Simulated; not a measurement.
# H_i (6-fold void) (−1) in a 80-atom cell of BaLiF3 (Pm-3m), part 2 of 2

Aim: the structure, spin and electronic states of H_i (6-fold void) in BaLiF3 (Pm-3m) with charge −1. The model is a cell of 80 host atoms with 1 H put in.

Plane-wave PAW DFT, PBEsol; relaxation and single points of a defect supercell at fixed charge in a uniform background.

So far: The structure; Relaxation, PBEsol.

### Step 3. Single point

Level of this step: plane-wave PAW DFT, PBEsol; single point of a charged defect supercell on the structure relaxed with PBEsol.

Defect states can disperse in a cell of this size, so the energy is taken again at a 2×2×2 shifted mesh, on the relaxed structure. This run also reports how far each state near the gap is spread.

The sampling is now a 2×2×2 shifted mesh.

Input file qm1.point/input.yaml:

```yaml
crystal:
  checkpoint: "../qm1.relax.run"
  host: checkpoint
total_charge: -1
basis:
  ecutwfc: 420
  xc_grid: 2
hamiltonian:
  xc: pbesol
kpoints:
  mp_grid: { grid: [2, 2, 2], shift: [0.5, 0.5, 0.5] }
scf:
  occupations: { method: fermi_dirac, width: 0.01 }
  max_iter: 60
output:
  forces: true
  eigenvalues: true
  charged_corrections:
    epsilon: 2.69
    static_epsilon: 15.66
    defect_position: [0.625, 0.375, 0.625]
  eigenstates: { localisation: true }
  populations: true
  band_densities: [{ bands: [v1, v1] }, { bands: [c1, c1] }]
  write_density: true
  write_potential: true
  volumetric_format: npy
  elf: true
checkpoint:
  read: "../qm1.relax.run"
  write: "../qm1.point.run"
  compress: false
  write_wavefunctions: false
  write_every: 100000
```

The run is started by

```
> dft run input.yaml --threads 4 --pin off --max-ram 6594MiB --backend cpu --events-out ev --progress --plain --runs-dir out
```

Numbers of over 12 decimals in the logs are rounded to 6 here.

What it wrote:

```text
[...]
crystal.checkpoint: the structure is that of <dir>, a `relax` run, at its step 11: its result, under pbesol at a charge of -1 e; 81 atoms read, 0 with a starting moment; crystal.structure_sha256 for this input is
[...]
Crystal: 81 atoms, lattice volume = 992.541 Å³
Basis set: ecut = 420 eV, 19579 PW (Γ), exchange–correlation on 150×150×150 points (8 copies of the dense FFT grid, shifted against one another)
Bands: 354, of which v1, the nominal top of the filled ones, is band 273 counted from 1 (272 counted from 0)
Symmetry: 1 space group operations
[...]
k-points: 4 of 8 (time reversal used)
[...]
Stability of the state it starts from, as read at its close in the unpolarized treatment: not read negative (Ritz values of 1 − χ₀K, real part plus size of imaginary part, from 1.0 to 1.4, by its mixing steps under no symmetry)
[...]
iter 1 solved again at ethr=1.60e-6 eV; its pass at ethr=3.10e-3 eV (dr2=8.76e-3 eV) is discarded
[...]
SCF iter   7: F=-135621.894265 eV  HF=-135621.894265 eV  |F-HF|=2.91e-11  |Δ(HF+E_count)|=   1.04e-8  Δρ=8.92e-7  dr2=8.94e-9  ethr=1.83e-11  ⟨swp⟩=14.2  Hψ=10741  notcnv=0
SCF 1 converged in 7 iterations: F = -135621.894265 eV  dr2 = 8.94e-9
[...]
SCF converged after 7 iterations
Free energy (F): -135621.894265 eV
[...]
Internal energy: -135621.894265 eV  (E = F + TS)
E sigma→0 (E₀):  -135621.894265 eV
Fermi energy:    10.457521 eV
[...]
--- Forces (eV/Å), atoms counted from 1 ---
  atom   1  Ba     0.00495806    -0.00973890    -0.00160804
  atom   2  Ba    -0.00351169     0.00419551     0.00554807
  [... 11 atoms left out ...]
  atom  14  Li    -0.01207834     0.00007586     0.00786026
  [... 29 atoms left out ...]
  atom  44  Li     0.02128531     0.00058106    -0.02537876
  [... 7 atoms left out ...]
  atom  52  Ba    -0.01703683    -0.06435197     0.00879167
  atom  53  Li     0.01214092     0.00025055     0.01802099
  [... 1 atom left out ...]
  atom  55  F      0.00996871     0.00097827    -0.01740962
  [... 2 atoms left out ...]
  atom  58  F     -0.03371833    -0.00129652    -0.00200959
  [... 12 atoms left out ...]
  atom  71  Ba    -0.01706724     0.06271483     0.01103365
  [... 4 atoms left out ...]
  atom  76  F      0.01045785    -0.00253826     0.02237879
  atom  77  F      0.02426130     0.00030492    -0.00606025
  [... 3 atoms left out ...]
  atom  81  H      0.01224071    -0.00092283    -0.00047686
  max |Σ_I F_I| component: 1.41e-5 eV/Å
--- Charged-cell corrections in eV (Makov–Payne, q = -1.000 e, ε = 2.690 of the electrons, 15.660 with the ions) ---
[...]
E_corr1          = +0.774985  (monopole, q²α_M/2εL)
  F Makov-Payne    = n/a  (the rows are of the electrons' constant alone; dft place-levels tells what screens the charge)
[...]
--- Band table (eV) ---
[...]
[... further k-points left out ...]
--- Löwdin populations: 81 sites ---
  site symbol       q [e]
     0     Ba      8.1603
     1     Ba      8.1587
  [... 11 atoms left out ...]
    13     Li      2.3046
  [... 29 atoms left out ...]
    43     Li      2.3040
  [... 7 atoms left out ...]
    51     Ba      8.1614
    52     Li      2.3008
  [... 1 atom left out ...]
    54      F      7.7465
  [... 2 atoms left out ...]
    57      F      7.7462
  [... 12 atoms left out ...]
    70     Ba      8.1614
  [... 4 atoms left out ...]
    75      F      7.7464
    76      F      7.7466
  [... 3 atoms left out ...]
    80      H      1.6738
  spilling = 0.009202 (of n_electrons = 546.000000)
--- Band densities, each state counted as filled ---
  window                                       electrons  max residual (eV)  cut levels
  bands: [v1, v1]                               2.000000             3.1e-9           0
  bands: [c1, c1]                               2.000000             1.4e-4           0
```

Run time: 65 s. Hardware: 4 threads of Intel Xeon Platinum 8488C (Sapphire Rapids), shared host; peak memory 4.9 GiB; 4.2 min of CPU time.

The column dr2 measures how far the density is from self-consistency, as an energy; F and HF (Harris–Foulkes) agree once it is small.

Under PBEsol at a 2×2×2 shifted mesh the largest force component on this structure is 0.06 eV/Å.

States next to the filling edge at the first k-point, on the run's own zero (eigenstates.tsv). The participation number counts the atoms that a state is spread over, of 81; bands count from 0.

```csv
spin,band,energy (eV),occupation,participation,largest share on,share
both,267,4.973,2.00,26.0,F76,0.08
both,268,5.037,2.00,30.9,F58,0.07
both,269,5.090,2.00,7.1,F27,0.26
both,270,5.165,2.00,7.9,F5,0.26
both,271,5.351,2.00,5.4,F56,0.30
both,272,9.033,2.00,2.5,H81,0.62
both,273,11.842,0.00,44.2,Ba1,0.04
both,274,12.072,0.00,42.6,Ba1,0.05
both,275,13.045,0.00,41.3,Ba21,0.05
both,276,13.072,0.00,35.6,Ba22,0.07
both,277,13.140,0.00,44.8,Ba11,0.05
```

Under PBEsol at the first k-point of a 2×2×2 shifted mesh, the highest filled state is spread over 2 of 81 atoms, and the lowest empty one, 2.81 eV above it, is spread over 44 of 81 atoms.

Valence electrons by atom (Löwdin), nearest atoms first, with the excess over far atoms of the same element, which can also hold differences between inequivalent host sites (the log counts sites from 0):

```csv
atom,distance from the centre (Å),electrons,excess
H81,0.60,1.674,-
F77,2.08,7.747,-0.001
Ba71,2.11,8.161,0.003
Ba52,2.11,8.161,0.003
F55,2.16,7.746,-0.001
F76,2.42,7.746,-0.002
Li44,2.55,2.304,-0.003
F58,2.64,7.746,-0.002
```

Smooth density of the highest filled band in the ac plane at fractional y = 0.375, through the centre, with atoms of Li and H within 0.45 Å of it.

Ten steps, logarithmic in the rise over the least value, from '0' (0.00 × 1e-1 Å⁻³) to '9' (9.45 × 1e-1 Å⁻³), each cell a mean:
```
0000000000000000000000000000000
0000000000000000000000000000000
0000000000000000000000000000000
0000000000000000000000000000000
0000000000000000000000000000000
0000000000000000000001000000000
0000000000000000011100000000000
0000000000000000134442000000000
0000000000000000145776410000000
0000000000000000136899642000000
0000000000000000025799863100000
0000000000000000002467764200000
0000000000000000000134543200000
0000000000000000000001222100000
0000000000000000000000000001000
0000000000000000000000000000000
0000000000000000000000000000000
0000000000000000000000000000000
0000000000000000000000000000000
0000000000000000000000000000000
0000000000000000000000000000000
0000000000000000000000000000000
0000000000000000000000000000000
0000000000000000000000000000000
```
Columns run along a (11.2 Å), rows up along c (11.2 Å). Atoms in or near the plane, at fractional coordinates: Li at (0.37, 0.38), Li at (0.38, 0.87), Li at (0.85, 0.40), Li at (0.88, 0.88), H at (0.68, 0.57).

Smooth density of the lowest empty band in the ac plane at fractional y = 0.375, through the centre, with atoms of Li and H within 0.45 Å of it.

Ten steps, logarithmic in the rise over the least value, from '0' (0.00 × 1e-2 Å⁻³) to '9' (1.15 × 1e-2 Å⁻³), each cell a mean:
```
6899852000012224799874100001222
6899975200000014799986410000002
5799997520000003689998631000002
3689998631000001468998742000000
0368998631000000136888741110000
0136787544431000013577533443100
1234553577765310111232256766431
3345554689987642111112468888764
5445555689999875211122467889987
7545544457899986311244345788998
6334443224677876222245433457788
4566531100245553456544332234555
5788752000001113678764322101112
5899975200000014688875321000002
5799987520000013678887531000002
3589998631000001468998641000000
0368998631000000257898741000000
0136887544432000125788643332100
1234554678775411233455456776420
2345554799998753344443478988764
5456665689999986555554468999987
7456655457899998655554346889999
6345544324678887435543223577888
5677532210245665577642110135665
```
Columns run along a (11.2 Å), rows up along c (11.2 Å). Atoms in or near the plane, at fractional coordinates: Li at (0.37, 0.38), Li at (0.38, 0.87), Li at (0.85, 0.40), Li at (0.88, 0.88), H at (0.68, 0.57).

Electrostatic potential energy in the ac plane at fractional y = 0.375, through the centre, with atoms of Li and H within 0.45 Å of it. With pseudopotentials it is smooth inside the atoms' cores, unlike the true potential.

Values in eV, 13 rows by 16 columns, each cell a mean:
```
 9  7  9 11 10  3  8 11  9  6  9 11 10  2  7 11
12 10 10 11 10 -5 -9  7 12 10 10 11 10 -5 -9  7
12 10  7  8 11  9  2  7 12 10  7  8 11  9  3  7
12 10  4  0  6 11 12 12 12 12  7  2  6 11 11 11
 8  9  8  5  5  9 10  9 10 12 10  8  7  9 10  9
 1  4 10 11 10 11 10  7  4  8 -1  5 12 11 10  6
 5  3  8 12 11 10 11 10  6  6 10 11 10  8 11 10
11  9 10 11  9 -6 -1 10 11 10 11 12  5 -9  0 11
12 10  9 10 11  2 -7  6 12 10  9 11 11  3 -1 10
12 10  4  3  9 11 10 11 12 10  5  4  9 12 11 12
11 10  5 -1  4  9 11 11 11 10  5  0  4 10 11 11
 4  7  9  8  8 10  9  7  4  7  9  8  8  9  9  6
 0  2  9 11 12 12 11  8  1  2  9 11 11 11 11  8
```
Columns run along a (11.2 Å; values clipped at the 3rd and 97th percentile), rows up along c (11.2 Å). Atoms in or near the plane, at fractional coordinates: Li at (0.37, 0.38), Li at (0.38, 0.87), Li at (0.85, 0.40), Li at (0.88, 0.88), H at (0.68, 0.57).

### Step 4. A run that was set up wrongly

The same state is set up once more, with less care.

Input file qm1.try0/input.yaml:

```yaml
crystal:
  lattice:
    - [0.0, 7.91722089, 7.91722089]
    - [7.91722089, 0.0, 7.91722089]
    - [7.91722089, 7.91722089, 0.0]
  atoms:
    - { symbol: BAx, position: [0.00020921, -0.0005379, 0.00161273] }
    - { symbol: Ba, position: [0.24456639, 0.25262164, 0.25142374] }
    - { symbol: Li, position: [0.12430057, 0.12687156, 0.12601319] }
    - { symbol: Li, position: [0.37415371, 0.37434587, 0.37549294] }
    - { symbol: F, position: [0.01182155, 0.25586441, 0.23835387] }
    - { symbol: F, position: [0.24766133, -0.00101794, 0.00279123] }
    - { symbol: F, position: [-0.00159882, 0.00044295, 0.25193139] }
    - { symbol: F, position: [0.24993647, 0.25016707, 0.00036972] }
    - { symbol: F, position: [0.00041573, 0.24907978, -0.00054635] }
    - { symbol: F, position: [0.25074914, -0.00125953, 0.25001358] }
    - { symbol: Ba, position: [0.00540132, -0.00558577, 0.50128103] }
    - { symbol: Ba, position: [0.25134911, 0.24962987, 0.75115523] }
    - { symbol: Li, position: [0.12414723, 0.12556277, 0.62590989] }
    - { symbol: Li, position: [0.37705402, 0.37447786, 0.87324864] }
    - { symbol: F, position: [0.00146649, 0.24961534, 0.75242985] }
    - { symbol: F, position: [0.24887312, 0.00205166, 0.50033148] }
    - { symbol: F, position: [0.00230393, -0.00314851, 0.75370329] }
    - { symbol: F, position: [0.24845508, 0.25047221, 0.50062678] }
    - { symbol: F, position: [-0.00481081, 0.25006378, 0.50481278] }
    - { symbol: F, position: [0.2487752, 7.461e-05, 0.75174342] }
    - { symbol: Ba, position: [-0.00106985, 0.49835208, 0.00569566] }
    - { symbol: Ba, position: [0.24877813, 0.75097391, 0.250082] }
    - { symbol: Li, position: [0.12435604, 0.62469291, 0.12597416] }
    - { symbol: Li, position: [0.3749897, 0.87794532, 0.37467879] }
    - { symbol: F, position: [-0.00039511, 0.75159828, 0.25062925] }
    - { symbol: F, position: [0.25053907, 0.50105725, -0.00012602] }
    - { symbol: F, position: [0.00682391, 0.50017912, 0.24345395] }
    - { symbol: F, position: [0.24860643, 0.75097835, 0.00178269] }
    - { symbol: F, position: [0.00044888, 0.75130972, 7.77e-05] }
    - { symbol: F, position: [0.25009187, 0.50156335, 0.2500334] }
    - { symbol: Ba, position: [0.00050491, 0.50059735, 0.5002122] }
    - { symbol: Ba, position: [0.25103116, 0.74878479, 0.75164582] }
    - { symbol: Li, position: [0.12116155, 0.6246821, 0.62901855] }
    - { symbol: Li, position: [0.37455521, 0.87552037, 0.87577815] }
    - { symbol: F, position: [-0.00173933, 0.74946874, 0.75245291] }
    - { symbol: F, position: [0.24627929, 0.49962642, 0.50206068] }
    - { symbol: F, position: [-0.00127913, 0.50064813, 0.75203575] }
    - { symbol: F, position: [0.24627078, 0.75321711, 0.50274448] }
    - { symbol: F, position: [0.00146404, 0.74912172, 0.50017138] }
    - { symbol: F, position: [0.24685536, 0.50162864, 0.7519737] }
    - { symbol: Ba, position: [0.49917765, 0.00190707, -0.00109114] }
    - { symbol: Ba, position: [0.74910932, 0.25083752, 0.24488259] }
    - { symbol: Li, position: [0.6213274, 0.12452819, 0.12915732] }
    - { symbol: Li, position: [0.85303079, 0.37066497, 0.39729517] }
    - { symbol: F, position: [0.49777904, 0.24996962, 0.25192157] }
    - { symbol: F, position: [0.7484191, -0.00241264, 0.00412635] }
    - { symbol: F, position: [0.49827418, 0.00109959, 0.25158327] }
    - { symbol: F, position: [0.74762336, 0.2518761, 0.00405389] }
    - { symbol: F, position: [0.49843754, 0.25005498, 0.00333251] }
    - { symbol: F, position: [0.7500053, 0.00051612, 0.24904173] }
    - { symbol: Ba, position: [0.50019956, -0.00030106, 0.50241905] }
    - { symbol: Ba, position: [0.75389396, 0.24336869, 0.76308906] }
    - { symbol: Li, position: [0.63039643, 0.13041878, 0.61992165] }
    - { symbol: Li, position: [0.87563209, 0.37729408, 0.87534646] }
[... 6 lines left out ...]
    - { symbol: Ba, position: [0.49864498, 0.50109402, -0.00067169] }
    - { symbol: Ba, position: [0.75009711, 0.75087918, 0.2499217] }
    - { symbol: Li, position: [0.62438308, 0.62531096, 0.12621852] }
    - { symbol: Li, position: [0.87120816, 0.87542588, 0.37912542] }
[... 4 lines left out ...]
    - { symbol: F, position: [0.49870014, 0.75022632, 0.00143806] }
    - { symbol: F, position: [0.74533023, 0.49981297, 0.25530097] }
    - { symbol: Ba, position: [0.48717528, 0.50991052, 0.49657857] }
    - { symbol: Ba, position: [0.74784775, 0.75194913, 0.75020576] }
    - { symbol: Li, position: [0.62753263, 0.6240533, 0.62280135] }
    - { symbol: Li, position: [0.87480547, 0.87369164, 0.87620723] }
    - { symbol: F, position: [0.49750664, 0.75086864, 0.75273658] }
    - { symbol: F, position: [0.77297724, 0.53199819, 0.47753748] }
    - { symbol: F, position: [0.494015, 0.50639674, 0.75626376] }
    - { symbol: F, position: [0.74503327, 0.75682235, 0.50533751] }
    - { symbol: F, position: [0.49699532, 0.7527241, 0.50126042] }
    - { symbol: F, position: [0.74894967, 0.50068582, 0.75346832] }
    - { symbol: H, position: [0.67550208, 0.35740316, 0.57486044] }
  host:
    repeats: [2, 2, 2]
    atoms:
      - { symbol: Ba, position: [0.0, 0.0, 0.0] }
      - { symbol: Ba, position: [0.5, 0.5, 0.5] }
      # ... 8 more atoms of the perfect host
total_charge: -1
basis:
  ecutwfc: 420
  xc_grid: 2
hamiltonian:
  xc: pbesol
kpoints:
  mp_grid: { grid: [1, 1, 1] }
scf:
  occupations: { method: fixed }
  max_iter: 80
output:
  forces: true
  eigenvalues: true
  charged_corrections:
    epsilon: 2.69
    static_epsilon: 15.66
    defect_position: [0.625, 0.375, 0.625]
```

What it wrote:

```text
Error: YAML parse error: error: line 7 column 17: `BAx` is not an element symbol (H … Og, case-exact)
 --> <input>:7:17
  |
5 |     - [7.91722089, 7.91722089, 0.0]
6 |   atoms:
7 |     - { symbol: BAx, position: [0.00020921, -0.0005379, 0.00161273] }
  |                 ^ `BAx` is not an element symbol (H … Og, case-exact)
8 |     - { symbol: Ba, position: [0.24456639, 0.25262164, 0.25142374] }
9 |     - { symbol: Li, position: [0.12430057, 0.12687156, 0.12601319] }
  |
```

The job ended after 0.02 s (4 threads; peak memory 0.028 GiB).

The input was rejected at the start.

The program's message: “Error: YAML parse error: error: line 7 column 17: `BAx` is not an element symbol (H … Og, case-exact)”

The fault put into the input: an unknown element.

What was changed: crystal.atoms[0].symbol = "BAx" (was "Ba").

From the caveats of place-levels on the PBEsol run of this state at a 2×2×2 shifted mesh, each cut to its opening words:

- charge −1: how wide its charge is, is not read beside other atoms or cores, and a band state would take no correction
- charge −1: its displacements don't fall off away from the defect: farther atoms stand 0.018 Å off the host's places

### Step 5. What came out

```
charge                                                                 : −1
total moment                                                           : none, the run has no spin polarisation
energy gained in the first finished relaxation of this state as set up : 1.80 eV, from the start as set up
largest displacement from the places given at the start                : 0.67 Å
neighbours of H81                                                      : Li 1.99, F 2.13, Ba 2.21, Ba 2.21, F 2.24, F 2.48 Å
correction by place-levels, image charge and alignment (PBEsol)        : 0.18 eV
highest filled state at the first k-point                              : spread over 2 of 81 atoms
lowest empty state at the first k-point                                : 2.81 eV above it, spread over 44 of 81 atoms
```

**Reading.** At charge −1 the cell relaxes by 1.80 eV from its start (a figure that depends in part on that start) in its first finished relaxation; after the last one (PBEsol) atoms stand up to 0.67 Å from the places given at the start; at the first k-point the highest filled state is spread over 2 of 81 atoms and the lowest empty one lies 2.81 eV above it. place-levels (PBEsol) holds charge −1 at 0 μB, and puts (0/−1) at 4.28 eV (no change of the lowest state) above the valence top, with a gap of 6.62 eV. The energy fell by 1.800 eV from the randomly displaced start; against the sites as typed, F58 ends farthest off, by 0.67 Å, once the mean shift is taken out. What this leaves open: PBEsol makes the gap too small and tends to spread out bound carriers; spin–orbit coupling, which can matter with heavy atoms, is left out.

[Logs are printed without paths, hosts, clocks, repeated set-up lines and the standing remarks that a program may print on its own settings, such as how far it seeks lower states.]

[Hosts, paths, dates, database ids (printed as entryN), source tags and the programs' standing remarks are cut or masked in the printed files.]

[A defect's name tells the site on which it was built; relaxed atoms can leave that site.]

[For some hosts the program warned that the k-mesh of the response run may be too coarse for force constants and the static dielectric constant; such warnings are not shown here.]
